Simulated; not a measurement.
# C_O in SrO (Fm-3m), charge −1, part 2 of 2

How does the lattice of SrO (Fm-3m) respond to C_O at charge −1, and which states lie at the filling edge? The model is a cell of 54 host atoms with 1 O taken out and 1 C put in.

Plane-wave PAW DFT, r2SCAN; relaxation and single points of a defect supercell at fixed charge in a uniform background.

So far: The starting structure; Relaxation, r2SCAN.

## 3. Single point

Level of this step: plane-wave PAW DFT, r2SCAN; single point of a charged defect supercell on the structure relaxed with r2SCAN; PAW set soft_1.

The relaxed structure is kept and the sampling changed to a 2×2×2 shifted mesh. This run also reports how far each state near the gap is spread, and the spin density at the nuclei.

The sampling is now a 2×2×2 shifted mesh.

Contents of qm1_M1.point/input.yaml:

```yaml
crystal:
  checkpoint: "../qm1_M1.relax.run"
  host: checkpoint
total_charge: -1
basis:
  ecutwfc: 500
  xc_grid: 2
hamiltonian:
  xc: r2scan
  pseudopotentials: { kind: paw, paw: { folder: soft_1 } }
kpoints:
  mp_grid: { grid: [2, 2, 2], shift: [0.5, 0.5, 0.5] }
magnetization:
  spin_polarized: true
  initial_magnetization: 1
  spin_locking: { lock_magnetization: hard }
scf:
  occupations: { method: fermi_dirac, width: 0.01 }
  max_iter: 80
output:
  forces: true
  eigenvalues: true
  charged_corrections:
    epsilon: 3.86
    static_epsilon: 21.43
    defect_position: [0.666667, 0.666667, 0.333333]
  eigenstates: { localisation: true }
  populations: true
  efg: {}
checkpoint:
  read: "../qm1_M1.relax.run"
  write: "../qm1_M1.point.run"
  compress: false
  write_wavefunctions: false
  write_every: 100000
```

Run with:

```sh
$ dft run input.yaml --threads 4 --pin off --max-ram 15073MiB --backend cpu --events-out ev --progress --plain --runs-dir out
```

Numbers of over 12 decimals in the logs are rounded to 6 here.

The log of the run:

```text
[...]
crystal.checkpoint: the structure is that of <dir>, a `relax` run, at its step 9: its result, under r2scan at a charge of -1 e; 54 atoms read, 0 with a starting moment; crystal.structure_sha256 for this input is
Sr: output.efg is read without spin–orbit coupling, which moves field gradients at and beside such atoms by some per cent and up to a factor of two; PAW files take it under magnetization.noncollinear and magnetization.spin_orbit
[...]
Crystal: 54 atoms, lattice volume = 927.516 Å³
Basis set: ecut = 500 eV, 23505 PW (Γ), exchange–correlation on 160×160×160 points (8 copies of the dense FFT grid, shifted against one another)
Bands: 270, of which v1, the nominal top of the filled ones, is band 216 counted from 1 (215 counted from 0)
Symmetry: 1 space group operations
[...]
k-points: 4 of 8 (time reversal used)
[...]
Stability of the state it starts from, as read at its close in the collinear treatment: not read, because the mixer in use, unlike msr1, does not test its closes by its own steps (another_mixer); its run was given moments
Starting moments: Σ|m| = 1 μB on 54 of 54 sites; this step starts from the density that it was given
[...]
SCF iter   1: F=—  HF=-111097.734460 eV  |F-HF|=—  |Δ(HF+E_count)|=         —  Δρ=3.32e-4 (↑3.32e-4 ↓3.32e-4)  dr2=4.50e-3  dr2_τ=5.51e-5  dr2_m=6.50e-5  M=1.000 μB ∫|m|=1.124 μB  β_m=1.20  ethr=5.43e-7  ⟨swp⟩=13.1  Hψ=21790  notcnv=0  defer=30
eigensolver tolerance schedule calibrated: the retry pair's looser diagonalisation under-reported the residual by θ = 0.48 (0.13/decade); [...]
[...]
SCF iter   2: F=—  HF=-111097.733944 eV  |F-HF|=—  |Δ(HF+E_count)|=   5.16e-4  Δρ=2.07e-4 (↑1.36e-4 ↓2.07e-4)  dr2=1.06e-3  dr2_τ=1.44e-5  dr2_m=4.16e-5  M=1.000 μB ∫|m|=1.124 μB  β_m=1.20  ethr=5.43e-7  ⟨swp⟩=2.6  Hψ=3308  notcnv=0  defer=27  κ⁻¹=1.0e0(r=1)
[...]
SCF iter  12: F=-111097.736617 eV  HF=-111097.736617 eV  |F-HF|=1.96e-9  |Δ(HF+E_count)|=   7.38e-8  Δρ=6.18e-7 (↑4.10e-7 ↓6.18e-7)  dr2=6.25e-9  dr2_τ=6.07e-11  dr2_m=6.28e-10  M=1.000 μB ∫|m|=1.123 μB  ethr=8.02e-12  ⟨swp⟩=6.5  Hψ=8230  notcnv=0
SCF 1 converged in 12 iterations: F = -111097.736617 eV  dr2 = 6.25e-9
[...]
this state was not tested for a lower state beside it, because the mixer in use, unlike msr1, does not test its closes by its own steps (another_mixer; see scf.mixing.algorithm and scf.lower_state_search)
SCF converged after 12 iterations
Magnetization: 1.0000 μB (216.0000 up, 215.0000 down)
Absolute magnetization: 1.1215 μB (∫|ρ↑−ρ↓|, with the PAW one-centre terms)
[...]
Per-site moments (μB) at R_I (Å): [(-6.851979464043631e-5, 1.044778), (0.00968491, 1.058442), (-6.85149569393554e-5, 1.044665), [... 51 left out ...]
Free energy (F): -111097.736617 eV
[...]
Internal energy: -111097.736617 eV  (E = F + TS)
E sigma→0 (E₀):  -111097.736617 eV
Fermi energy:    10.477184 (↑ 10.590225, ↓ 10.477184) eV
[...]
--- Forces (eV/Å), atoms counted from 1 ---
  atom   1  Sr    -0.00642410    -0.00747727     0.00457349
  atom   2  O      0.00662302     0.00674179     0.00704605
  [... 24 atoms left out ...]
  atom  27  Sr     0.02198025     0.02603674    -0.02393586
  [... 3 atoms left out ...]
  atom  31  Sr    -0.01237546    -0.01998381     0.00637893
  [... 1 atom left out ...]
  atom  33  Sr     0.02448394     0.01477492    -0.00278826
  [... 2 atoms left out ...]
  atom  36  O      0.00750233    -0.00904937    -0.00609087
  [... 1 atom left out ...]
  atom  38  O      0.00790055    -0.01264912     0.00360137
  [... 4 atoms left out ...]
  atom  43  Sr    -0.02734784    -0.01477222     0.00299153
  [... 1 atom left out ...]
  atom  45  Sr     0.01507857     0.01777940    -0.00583860
  [... 2 atoms left out ...]
  atom  48  O     -0.00713363     0.01318800    -0.00416716
  atom  49  Sr    -0.02133182    -0.02605482     0.02433769
  [... 2 atoms left out ...]
  atom  52  C      0.00065827     0.00114425    -0.00085733
  [... 2 atoms left out ...]
  max |Σ_I F_I| component: 5.75e-3 eV/Å
--- PAW observables at the nuclei: V_zz in 10²¹ V/m², potentials from the cell's mean, atoms counted from 1 ---
  [... 52 lines on atoms farther from the defect left out ...]
  atom  27  Sr V_zz =    -0.746788   η = 0.0444   by run symmetry: allowed
            electrostatic potential = -5511.373987 V   contact ρ = 414136.123287 e/Å³   contact ρ_s (e/Å³): all electrons +2.886099, valence +2.763037
  [... 6 lines on atoms farther from the defect left out ...]
  atom  31  Sr V_zz =    -7.644212   η = 0.0086   by run symmetry: allowed
[...]
atom  33  Sr V_zz =    -7.669648   η = 0.0177   by run symmetry: allowed
[...]
atom  36  O  V_zz =    -0.472736   η = 0.0843   by run symmetry: allowed
[...]
atom  38  O  V_zz =    -0.467320   η = 0.0964   by run symmetry: allowed
[...]
atom  43  Sr V_zz =    -7.665204   η = 0.0133   by run symmetry: allowed
[...]
atom  45  Sr V_zz =    -7.645688   η = 0.0103   by run symmetry: allowed
[...]
atom  48  O  V_zz =    -0.467957   η = 0.0900   by run symmetry: allowed
[...]
atom  49  Sr V_zz =    -0.741354   η = 0.0436   by run symmetry: allowed
[...]
atom  52  C  V_zz =    +4.916044   η = 0.0031   by run symmetry: allowed
[...]
--- Charged-cell corrections in eV (Makov–Payne, q = -1.000 e, ε = 3.860 of the electrons, 21.430 with the ions) ---
[...]
E_corr1          = +0.552417  (monopole, q²α_M/2εL)
  F Makov-Payne    = n/a  (the rows are of the electrons' constant alone; dft place-levels tells what screens the charge)
[...]
--- Band table (eV; the first three rows and the last of 8) ---
[...]
[... further k-points left out ...]
--- Löwdin populations: 54 sites ---
  site symbol       q [e]    m [muB]
     0     Sr      8.3336    -0.0000
     1      O      7.3781     0.0092
  [... 24 atoms left out ...]
    26     Sr      8.3298     0.0286
  [... 3 atoms left out ...]
    30     Sr      8.3685    -0.0039
  [... 1 atom left out ...]
    32     Sr      8.3684    -0.0039
  [... 2 atoms left out ...]
    35      O      7.3788     0.0023
  [... 1 atom left out ...]
    37      O      7.3787     0.0023
  [... 4 atoms left out ...]
    42     Sr      8.3684    -0.0039
  [... 1 atom left out ...]
    44     Sr      8.3685    -0.0039
  [... 2 atoms left out ...]
    47      O      7.3787     0.0023
    48     Sr      8.3298     0.0286
  [... 2 atoms left out ...]
    51      C      5.8476     0.8745
  [... 2 atoms left out ...]
  spilling = 0.018874 (of n_electrons = 431.000000)
```

It took 3.5 min on 4 threads of Intel Xeon Platinum 8223CL at 3.00GHz (Skylake/Cascade Lake), shared host; peak memory 6.5 GiB.

The column dr2 measures how far the density is from self-consistency, as an energy; F and HF (Harris–Foulkes) agree once it is small.

Under r2SCAN at a 2×2×2 shifted mesh the largest force component on this structure is 0.03 eV/Å.

From eigenstates.tsv, first k-point; energies on the run's zero. The participation number counts the atoms that a state is spread over, of 54; bands count from 0.

| spin | band | energy (eV) | occupation | participation | largest share on | share |
| --- | --- | --- | --- | --- | --- | --- |
| down | 209 | 7.289 | 1.00 | 25.5 | O54 | 0.08 |
| down | 210 | 7.310 | 1.00 | 20.9 | O22 | 0.08 |
| down | 211 | 7.365 | 1.00 | 27.9 | O4 | 0.05 |
| down | 212 | 7.368 | 1.00 | 25.8 | O54 | 0.06 |
| down | 213 | 9.930 | 1.00 | 2.3 | C52 | 0.65 |
| down | 214 | 9.952 | 1.00 | 2.3 | C52 | 0.66 |
| down | 215 | 11.052 | 0.00 | 2.9 | C52 | 0.57 |
| down | 216 | 11.754 | 0.00 | 48.8 | Sr35 | 0.03 |
| down | 217 | 11.767 | 0.00 | 48.9 | Sr27 | 0.03 |
| down | 218 | 11.815 | 0.00 | 49.4 | Sr25 | 0.03 |
| down | 219 | 12.256 | 0.00 | 48.8 | Sr5 | 0.03 |
| up | 210 | 7.307 | 1.00 | 21.3 | O22 | 0.07 |
| up | 211 | 7.364 | 1.00 | 27.6 | O4 | 0.05 |
| up | 212 | 7.365 | 1.00 | 24.8 | O54 | 0.06 |
| up | 213 | 8.859 | 1.00 | 2.0 | C52 | 0.69 |
| up | 214 | 9.654 | 1.00 | 2.2 | C52 | 0.67 |
| up | 215 | 9.674 | 1.00 | 2.2 | C52 | 0.67 |
| up | 216 | 11.742 | 0.00 | 49.1 | Sr35 | 0.03 |
| up | 217 | 11.760 | 0.00 | 49.1 | Sr29 | 0.03 |
| up | 218 | 11.795 | 0.00 | 49.3 | Sr25 | 0.03 |
| up | 219 | 12.236 | 0.00 | 48.8 | Sr27 | 0.03 |
| up | 220 | 12.251 | 0.00 | 48.9 | Sr31 | 0.03 |

Under r2SCAN at the first k-point of a 2×2×2 shifted mesh, the highest filled state is spin down, spread over 2 of 54 atoms, and the lowest empty one, 1.10 eV above it, is spin down, spread over 3 of 54 atoms.

Valence electrons by atom (Löwdin), nearest atoms first, with the excess over far atoms of the same element, which can also hold differences between inequivalent host sites (the log counts sites from 0):

| atom | distance from the centre (Å) | electrons | excess |
| --- | --- | --- | --- |
| C52 | 0.01 | 5.848 | - |
| Sr27 | 2.53 | 8.330 | -0.004 |
| Sr49 | 2.53 | 8.330 | -0.004 |
| Sr33 | 2.64 | 8.368 | 0.035 |
| Sr31 | 2.64 | 8.369 | 0.035 |
| Sr45 | 2.65 | 8.369 | 0.035 |
| Sr43 | 2.65 | 8.368 | 0.035 |
| O36 | 3.69 | 7.379 | -0.001 |

The largest moments in the atoms' spheres: C52 0.60, Sr27 0.04, Sr49 0.04, O30 0.01, O2 0.01, O38 0.00 μB.

Contact couplings A = (2/3) μ0 ge μB gN μN ρs / (2S h), for each element's most abundant magnetic isotope:

| atom | isotope | distance from the centre (Å) | contact spin density (e/Å³) | A (MHz) |
| --- | --- | --- | --- | --- |
| Sr27 | 87Sr | 2.53 | 2.89 | -83.1 |
| Sr49 | 87Sr | 2.53 | 2.89 | -83.1 |
| C52 | 13C | 0.01 | 0.291 | 48.4 |
| Sr43 | 87Sr | 2.65 | -0.287 | 8.3 |
| Sr45 | 87Sr | 2.65 | -0.286 | 8.2 |
| Sr33 | 87Sr | 2.64 | -0.286 | 8.2 |
| Sr31 | 87Sr | 2.64 | -0.286 | 8.2 |
| O30 | 17O | 5.14 | 0.0674 | -6.1 |
| O2 | 17O | 5.15 | 0.0671 | -6.0 |
| Sr5 | 87Sr | 7.74 | 0.0339 | -1.0 |

From the caveats of place-levels on the r2SCAN run of this state at a 2×2×2 shifted mesh, each cut to its opening words:

- charge −1 (1 μB): its alignment with the host at atomic sites is doubtful: the cell is too small to show whether the defect's potential has decayed: take a larger one
- charge −1 (1 μB): flagged: stability check not made

## 4. What came out

* charge: −1
* total moment: 1.00 μB, locked in the input
* energy gained in the first finished relaxation of this state as set up: 0.61 eV, from the randomly displaced start
* largest displacement from the ideal sites: 0.07 Å
* neighbours of C52: Sr 2.53, Sr 2.53, Sr 2.64, Sr 2.64, Sr 2.64, Sr 2.65 Å
* correction by place-levels, image charge and alignment (r2SCAN): 0.10 eV
* move of C52 off its site: 0.00 Å
* highest filled state at the first k-point: spin down, spread over 2 of 54 atoms
* lowest empty state at the first k-point: 1.10 eV above it, spin down, spread over 3 of 54 atoms
* largest moment in an atom's sphere: 0.60 μB on C52
* largest contact hyperfine coupling: -83 MHz (87Sr, Sr27)

**Reading.** At charge −1 the cell relaxes by 0.61 eV from its start (a figure that depends in part on that start) in its first finished relaxation; after the last one (r2SCAN) atoms stand up to 0.07 Å from the ideal sites; at the first k-point the highest filled state is spread over 2 of 54 atoms and the lowest empty one lies 1.10 eV above it. place-levels (r2SCAN) holds charge −1 at 1 μB, and puts (0/−1) at 2.62 eV and (−1/−2) at 3.57 eV above the valence top, with a gap of 3.80 eV. The energy fell by 0.609 eV from the randomly displaced start; against the sites as typed, O22 ends farthest off, by 0.07 Å, once the mean shift is taken out. Against a neutral run at the same places, place-levels reads the difference in charge as narrow (1.33 Å where it is widest against the cell, wide from 1.55 Å); the carrier so read can be that of either run. Limits: r2SCAN makes the gap too small and tends to spread out bound carriers.

[Logs are printed without paths, hosts, clocks, repeated set-up lines and the standing remarks that a program may print on its own settings, such as how far it seeks lower states.]

[Hosts, paths, dates, database ids (printed as entryN), source tags and the programs' standing remarks are cut or masked in the printed files.]

[A defect's name tells the site on which it was built; relaxed atoms can leave that site.]

[For some hosts the program warned that the k-mesh of the response run may be too coarse for force constants and the static dielectric constant; such warnings are not shown here.]
